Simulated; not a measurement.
## Zn (P6_3/mmc, 2 atoms in the cell): optical mode 1 E2g against strain, fitted and tested on a withheld row

The database entry behind the starting cell differs from later determinations by our own check (about 0.3 % long), so it need not match the best structure at ambient conditions.

System: Zn (P6_3/mmc, 2 atoms in the cell), 2 Zn in the cell. From the study “Zn (P6_3/mmc, 2 atoms in the cell): modes against uniaxial strain along c”.

Method: DFT PBEsol, scalar-relativistic, plane waves, PAW; PAW set soft_1. Settings shared by all rows: cutoff 420 eV, 18×18×8 k-mesh. These are harmonic frequencies at zero temperature: anharmonic shifts, linewidths and thermal expansion are left out. The PAW files were made for PBE; the program adapts parts of them to the functional of the run, but their partial waves stay those of PBE, an approximation that was not tested in this session. Only the zone centre was solved, so an instability at another wavevector cannot show here.

Optical modes are counted from below at rest and tracked from member to member by their patterns, and modes that stay within 0.3 cm⁻¹ of each other stand once; labels, where given, are those at rest; the edges not held and the atoms are relaxed in each cell; all runs use 18×18×8 k points and Methfessel-Paxton smearing of 0.2 eV.

Computed values, one withheld:

| strain (%) | optical mode 1 E2g (cm⁻¹) |
| --- | --- |
| -4 | 80.93 |
| -3 | 78.76 |
| -2 | 76.75 |
| -1 | 74.96 |
| 0 | 73.09 |
| 1 | 71.12 |
| 2 | 69.34 |
| 3 | 67.49 |
| 4 | ? |

Q: What optical mode 1 E2g should the row at strain = 4 % hold? Fit a suitable law to the other rows.

**Law.** A mode that keeps its pattern shifts smoothly with strain, linearly at first; a cubic holds the slope and its change. In symbols, ω = c0 + c1 x + c2 x² + c3 x³, x in %, with optical mode 1 E2g in cm⁻¹.

**Fit.** Least squares on 8 rows gives c0 = 73.0306, c1 = -1.843, c2 = 0.011504 and c3 = -0.0049495.

| strain (%) | computed | fit | computed − fit |
| --- | --- | --- | --- |
| -4 | 80.93 | 80.903 | 0.027 |
| -3 | 78.76 | 78.797 | -0.037 |
| -2 | 76.75 | 76.802 | -0.052 |
| -1 | 74.96 | 74.890 | 0.070 |
| 0 | 73.09 | 73.031 | 0.059 |
| 1 | 71.12 | 71.194 | -0.074 |
| 2 | 69.34 | 69.351 | -0.011 |
| 3 | 67.49 | 67.471 | 0.019 |

At zero strain the mode shifts by -1.84 cm⁻¹, or -2.52 %, for each percent of strain.

**Prediction.** At strain = 4 % the law predicts 65.526 cm⁻¹. The computed value is 65.09 cm⁻¹, 0.436 below the prediction (0.7 % of it). The row lies beyond the fitted rows, so this is an extrapolation. The miss is 8.9 times the rms residual of the fit, 0.049.

So the prediction fails: the law follows the fitted rows but not this one.

Wall times in the study that this comes from, which may hold more runs than are used here (PBEsol, Zn, 2 atoms, k-mesh 18×18×8, cutoff 420 eV), all on 4 threads of Arm Neoverse V2, shared host:

| run | runs | wall time |
| --- | --- | --- |
| cell relaxation | 10 | 5.9 to 10 s each |
| DFPT phonons | 9 | 12 to 13 s each |

[Hosts, paths, dates, database ids (printed as entryN), source tags and the programs' standing remarks are cut or masked in the printed files.]
